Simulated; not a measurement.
# FeSi (Fersilicite): converging the G0W0 gap, part 2 of 2

Aim: see how the G0W0 gap of FeSi (Fersilicite) on r2SCAN moves with empty bands and screening cutoff, and what each rung costs.

G0W0 on r2SCAN, plane waves, PAW. Known limits of the many-body steps: not at the basis limit; mesh may overstate the screening; no spin polarisation; d states lean on the start; coarse k mesh.

So far. Step 4 (705 empty bands, screening to 230 eV): Against the run with 4×4×4 mesh, 328 empty bands, screening to 138 eV, the gap moves by −0.013 eV.

The database entry behind the starting cell differs from later determinations by our own check (about 0.5 % short), so it need not match the best structure at ambient conditions.

In doubt: one-shot GW on d or f shells is unsure (steps 2, 3, 4, 5, 6), so the values of those runs are not to be relied on.

## (5) Changing the frequency model: 4×4×4 mesh, 705 empty bands, screening to 230 eV, plasmon pole

A plasmon pole stands in for the full frequency dependence of the screening; this run shows what that costs in accuracy.

input.yaml reads:

```yaml
crystal:
  lattice:
    - [4.467, 0.0, 0.0]
    - [0.0, 4.467, 0.0]
    - [0.0, 0.0, 4.467]
  atoms:
    - { symbol: Fe, position: [0.1346997115, 0.1346997115, 0.1346997115] }
    - { symbol: Fe, position: [0.3653002885, 0.8653002885, 0.6346997115] }
    - { symbol: Fe, position: [0.6346997115, 0.3653002885, 0.8653002885] }
    - { symbol: Fe, position: [0.8653002885, 0.6346997115, 0.3653002885] }
    - { symbol: Si, position: [0.8402905842, 0.8402905842, 0.8402905842] }
    - { symbol: Si, position: [0.6597094158, 0.1597094158, 0.3402905842] }
    - { symbol: Si, position: [0.3402905842, 0.6597094158, 0.1597094158] }
    - { symbol: Si, position: [0.1597094158, 0.3402905842, 0.6597094158] }
kpoints:
  mp_grid: { grid: [4, 4, 4] }
hamiltonian:
  xc: r2scan
scf:
  occupations: { method: fixed }
gw:
  n_empty_bands: 705
  ecut_chi: 230.0
  qp_bands: [v2, c2]
  qp_kpoints: band_edges
  screening: { model: godby_needs }
```

Command:

```bash
$ dft run input.yaml --threads 3 --pin off --max-ram 92160MiB --backend cuda --events-out ev --progress --plain --runs-dir out --devices 1 --max-vram 13GiB  # rebuilt from the run's record
```

Numbers of over 12 decimals in the logs are rounded to 6 here.

Output:

```text
GPUs: using 1 of 1 available (devices: 1).
[...]
GPU FFT provider: cuFFT
GPU libraries: cuBLAS 13.8.2, cuFFT 12.4.0, cuSOLVER 12.3.4
Crystal: 8 atoms, lattice volume = 89.135 Å³
Basis set: ecut = 500 eV, 2301 PW (Γ), exchange–correlation on 144×144×144 points (64 copies of the dense FFT grid, shifted against one another)
Bands: 48, of which v1, the nominal top of the filled ones, is band 40 counted from 1 (39 counted from 0)
[...]
1    42     16.9635   -25.1750    -4.0162   -30.1537  0.7223    17.9292    17.9258  root
[...]
10    39     15.5388   -31.6910     3.9857   -28.5809  0.7256    16.4108    16.4143  root
    10    40     15.5388   -31.6910     3.9857   -28.5809  0.7256    16.4108    16.4143  root
    10    41     16.9996   -25.0801    -4.1013   -30.1160  0.7222    17.9374    17.9342  root
    10    42     16.9996   -25.0801    -4.1013   -30.1160  0.7222    17.9374    17.9342  root
[key lines of the parts left out:]
SCF converged after 9 iterations
Free energy (F): -20501.909431 eV
Fermi energy:    16.268750 eV
```

The job ended after 99 s (1 × NVIDIA H100 80GB HBM3 (shared by 6 runs) with 3 threads of AMD EPYC 7R13 (Zen 3), shared host; peak memory 4.7 GiB; 3.6 min of CPU time).

This step gave:

* bands summed: 745
* plasmon-pole fit frequency: 35.18 eV
* RPA ε∞ on this mesh (eigenvalues): 30.03, 30.03, 30.03
* plane waves in the screening matrix: 739
* G0W0 gap on the mesh: 0.3992 eV
* k of the valence top: 0, 0, 0
* k of the conduction bottom: 0, 0.25, 0.25
* starting gap on the mesh: 0.3629 eV
* least direct G0W0 gap on the computed points: 0.4729 eV

Against the run with 4×4×4 mesh, 705 empty bands, screening to 230 eV, the gap moves by +0.02 eV.

## (6) Changing the files and raising the bands: 4×4×4 mesh, 1046 empty bands, screening to 299 eV, hard PAW files

Other atomic data (hard PAW) test the pseudisation: the cutoff goes from 500 to 1060 eV, with the same valence electrons. Bands and screening cutoff change too, so the step is no clean test of the files.

input.yaml, as its differences from that of step 5:

```diff
@@ -18,2 +18,3 @@
   xc: r2scan
+  pseudopotentials: { kind: paw, source: dft }
 scf:
@@ -21,6 +22,6 @@
 gw:
-  n_empty_bands: 705
-  ecut_chi: 230.0
+  n_empty_bands: 1046
+  ecut_chi: 299.0
   qp_bands: [v2, c2]
   qp_kpoints: band_edges
-  screening: { model: godby_needs }
+  screening: { model: contour_deformation }
```

Output:

```text
GPUs: using 1 of 1 available (devices: 1).
[...]
GPU FFT provider: cuFFT
GPU libraries: cuBLAS 13.8.2, cuFFT 12.4.0, cuSOLVER 12.3.4
Crystal: 8 atoms, lattice volume = 89.135 Å³
Basis set: ecut = 1060 eV, 6979 PW (Γ), exchange–correlation on 192×192×192 points (64 copies of the dense FFT grid, shifted against one another)
Bands: 48, of which v1, the nominal top of the filled ones, is band 40 counted from 1 (39 counted from 0)
[...]
9    42     17.1326   -25.2698    -4.3596   -30.0735  0.6245    17.5775    17.5767  root ?
    10    39     15.7472   -31.6998     3.5989   -28.5916  0.6036    16.2177    16.2380  root
    10    40     15.7472   -31.6998     3.5989   -28.5916  0.6036    16.2177    16.2380  root
    10    41     17.2101   -25.0883    -4.6350   -30.1255  0.6231    17.6390    17.6123  root ?
    10    42     17.2101   -25.0883    -4.6350   -30.1255  0.6231    17.6390    17.6123  root ?
[key lines of the parts left out:]
SCF converged after 9 iterations
Free energy (F): -20513.864813 eV
Fermi energy:    16.480261 eV
```

The job ended after 2.6 min (1 × NVIDIA H100 80GB HBM3 (shared by 6 runs) with 3 threads; peak memory 5.3 GiB).

Numbers from this step:

| Quantity | Value |
| --- | --- |
| bands summed | 1086 |
| RPA ε∞ on this mesh (eigenvalues) | 29.85, 29.85, 29.85 |
| plane waves in the screening matrix | 1021 |
| G0W0 gap on the mesh | 0.3933 eV |
| k of the valence top | 0, 0, 0 |
| k of the conduction bottom | 0, 0.25, 0.25 |
| starting gap on the mesh | 0.3625 eV |
| least direct G0W0 gap on the computed points | 0.4304 eV |

Against the run with 4×4×4 mesh, 705 empty bands, screening to 230 eV, the gap moves by +0.015 eV.

## (7) Side by side

Times are wall times on 1 × NVIDIA H100 80GB HBM3 (shared by 6 runs) with 3 threads of AMD EPYC 7R13 (Zen 3), shared host, good to a factor of about two.

| mesh | files | frequency | bands summed | cutoff (eV) | start (eV) | G0W0 (eV) | time | host memory (GiB) |
| --- | --- | --- | --- | --- | --- | --- | --- | --- |
| 4×4×4 | default PAW | contour deformation | 156 | 69 | 0.363 | 0.526 | 12 s | 1.3 |
| 4×4×4 | default PAW | contour deformation | 368 | 138 | 0.363 | 0.391 | 22 s | 1.7 |
| 4×4×4 | default PAW | contour deformation | 745 | 230 | 0.363 | 0.378 | 1.7 min | 2.6 |
| 4×4×4 | default PAW | plasmon pole | 745 | 230 | 0.363 | 0.399 | 99 s | 4.7 |
| 4×4×4 | hard PAW | contour deformation | 1086 | 299 | 0.363 | 0.393 | 2.6 min | 5.3 |

How the two edges are built up, in eV (the quasiparticle level is the starting level plus Σx plus Σc less Vxc):

| run | edge | start | Σx | Σc | Vxc | Z | QP |
| --- | --- | --- | --- | --- | --- | --- | --- |
| 156 bands | valence top | 16.18 | -34.97 | 5.03 | -31.09 | 0.65 | 17.33 |
| 156 bands | conduction bottom | 16.63 | -26.22 | -3.35 | -30.79 | 0.66 | 17.85 |
| 368 bands | valence top | 16.18 | -34.97 | 4.81 | -31.09 | 0.64 | 17.11 |
| 368 bands | conduction bottom | 16.63 | -26.22 | -3.70 | -30.79 | 0.65 | 17.50 |
| 745 bands | valence top | 16.18 | -34.97 | 4.68 | -31.09 | 0.63 | 16.98 |
| 745 bands | conduction bottom | 16.63 | -26.22 | -3.85 | -30.79 | 0.64 | 17.35 |

 Where G0W0 reorders the edges (156 bands, 368 bands and 745 bands), the two states listed lie further apart at the start than the starting gap.

## (8) Outcome

| Quantity | Value |
| --- | --- |
| 156 bands, 69 eV | 0.526 eV |
| 368 bands, 138 eV | 0.391 eV |
| 745 bands, 230 eV | 0.378 eV |
| estimated limit in bands and cutoff | 0.37 eV |
| mesh and start | 4×4×4, r2SCAN |

What this shows: A line in one over the bands through the two highest rungs gives 0.37 eV, −0.01 eV from the top rung; the pair below gives 0.29 eV, so the series converges faster than that law. The rungs stand 0.16 eV (156 bands), 0.03 eV (368 bands) and 0.01 eV (745 bands) from it. From 156 to 745 bands the gap moves by −0.15 eV while the time grows 8.3-fold. Σc changes by −0.35 eV at the valence top and −0.50 eV at the conduction bottom, so the levels themselves move more than the gap between them. The plasmon-pole model gives +0.02 eV against contour deformation, 140 % of the correction, and saved no time in this program. With hard PAW files and 1086 bands the gap is 0.39 eV; the line for the default PAW files gives 0.37 eV at that count, a difference of +0.02 eV that holds the line's own error too. The cheapest rung within 0.1 eV of this estimate is that with 368 bands (22 s). The 4×4×4 mesh is coarse for this cell (its supercell is 18 Å along the shortest edge). The RPA ε∞ on it, from the r2SCAN start, is 30.03; such meshes misread the long-range screening, most where the gap is narrow. The RPA ε∞ on this mesh reaches over 25; with a narrow direct gap a coarse mesh can overstate it, and the correction is then too small. The runs have no spin polarisation. For a closed low-spin shell that is the natural state; where a d or f shell is open it is a constraint, and the gap is then not the crystal's own. With d states at the gap, one-shot GW leans hard on its start.

[Paths, hosts, dates, memory and timing lines, banners, echoed tables and standing remarks are left out of the program output.]

[Logs are printed without paths, hosts, clocks, repeated set-up lines and the standing remarks that a program may print on its own settings, such as how far it seeks lower states.]

[Runs of the session that timed out or met a known fault of the program may be left out.]

[Cells called generated may have been cut or substituted from an entry of the Crystallography Open Database or the Materials Project.]

[Hosts, paths, dates, database ids (printed as entryN), source tags and the programs' standing remarks are cut or masked in the printed files.]
